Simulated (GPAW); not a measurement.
Entries from a set of simulations; values are calculated unless marked as measured.

**How CaSe absorbs and reflects light**

Symmetry: Fm-3m, No. 225, cubic system. Conventional cell: a = 5.912 Å, b = 5.912 Å, c = 5.912 Å, α = 90.00°, β = 90.00°, γ = 90.00°. Se has 6 Ca at 2.96 Å nearest. Nearest to Ca lie 6 Se at 2.96 Å. Farther neighbours and most contacts between anions are not listed.

```yaml
method: DFT, PBE, plane-wave PAW (GPAW data sets), scalar-relativistic, RPA, optical limit (and 1 further level or step)
program: GPAW 26.7.0
settings_of_one_run: response mesh 10×10×10, line width 0.15 eV, local field cutoff 50 eV, cutoff 500 eV, RPA kernel
cost: 2 runs, 75 s in all on 1 thread of Arm Neoverse V1, shared host (the runs of this entry)
notes: The database entry behind the starting cell differs from later determinations by our own check (0.1 to 0.3 % short, probably kX units). Excitons and phonon-assisted transitions are missing; PBE gaps are as a rule too small, which pulls the onset down and ε∞ up. Distinct maxima of Im ε, read by a parabola through the highest points, lie at 4.59 eV (6.3), 5.17 eV (6.2), 5.52 eV (6.4) and 6.29 eV (6.2).
electronic_dielectric_constant_eps_infinity_mean_over_x_y_and_z_by_symmetry_where_fewer_were_run_rpa: 5.15
main_peak_of_im_epsilon_first_axis: 5.52 eV
```

At this level (PBE, RPA) CaSe has ε∞ = 5.15 and n = 2.29 at 1550 nm, and Im ε peaks at 5.5 eV. On the mesh the gap is 2.04 eV and the least direct gap 2.98 eV, so on this mesh the band edges lie at different points.

[Machine, clock and banner lines and Python warnings are left out of the logs.]

[Logs are printed without paths, hosts, clocks, repeated set-up lines and the standing remarks that a program may print on its own settings, such as how far it seeks lower states.]

[Hosts, paths, dates, database ids (printed as entryN), source tags and the programs' standing remarks are cut or masked in the printed files.]
